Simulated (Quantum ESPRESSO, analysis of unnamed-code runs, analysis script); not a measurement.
Computed results, one entry a study.

**Li2O (Fm-3m):Li_i (8-fold void), transition levels from a 81-atom cell (Quantum ESPRESSO)**

The cell holds 82 atoms: 55 Li and 27 O. Its edges and angles: a = 9.719 Å, b = 9.719 Å, c = 9.719 Å, α = 60.0°, β = 60.0°, γ = 60.0°. It derives from Li2O (space group Fm-3m). Nearest the centre at fractional (0.167, 0.833, 0.833): Li82 at 0.02 Å, Li26 at 2.12 Å, Li79 at 2.12 Å, Li20 at 2.12 Å, Li25 at 2.12 Å, Li8 at 2.13 Å, Li16 at 2.13 Å, Li22 at 2.13 Å.

| Property | Result |
| --- | --- |
| method | Quantum ESPRESSO plane-wave DFT, PBEsol, GBRV 1.5 PBEsol potentials; relaxation of all atoms of a defect supercell (and 2 further levels or steps) |
| program | Quantum ESPRESSO 7.5 and analysis script |
| settings of one run | k points one point (1/4, 1/4, 1/4), cutoff 544.228 eV, 168 bands, potential files O: o_pbesol_v1.2.uspp.F.UPF, Li: li_pbesol_v1.4.uspp.F.UPF, valence O: 6.0, Li: 3.0 e, potential kinds O: us, Li: us, pp set GBRV 1.5 PBEsol, ecut scale 0.9, twin task dl-6f1f0fb1a937bce5, cell from relaxed with Quantum ESPRESSO at this level in an earlier run |
| cost | 3 runs, 13 min in all on 4 MPI ranks of Arm Neoverse V2, shared host (the runs of this entry) |
| notes | The program’s warnings: SCF correction compared to forces is large and the system is metallic, specify occupations. Of the steps between neighbouring charges, (+1/0) (5.17 eV) and (0/−1) (5.64 eV) lie outside the gap. Where such a step puts a carrier into a host band, it costs more at these k-points than at the band edge (no band-filling term is applied), and its value means little; where the carrier stays bound, the too small gap or a large relaxation puts the step outside. Keep in mind: one k-point off the zone centre stands for the whole zone; PBEsol makes the gap too small and tends to spread out bound carriers. |
| gap of the host | 4.89 eV |
| formation energy at charge plus 1, Fermi level at the valence top, the exchanged atoms from their elements | -1.47 eV |

With Quantum ESPRESSO, Li_i (8-fold void) has no stable level inside the gap between charges −1 and +1 (the lowest state changes at (+1/0) 5.17 and (0/−1) 5.64 eV), in a gap of 4.89 eV. The largest correction, 0.342 eV at charge +1, is 0.323 eV from the point charge and 0.019 eV from the shift.

[Hosts, paths, dates, database ids (printed as entryN), source tags and the programs' standing remarks are cut or masked in the printed files.]
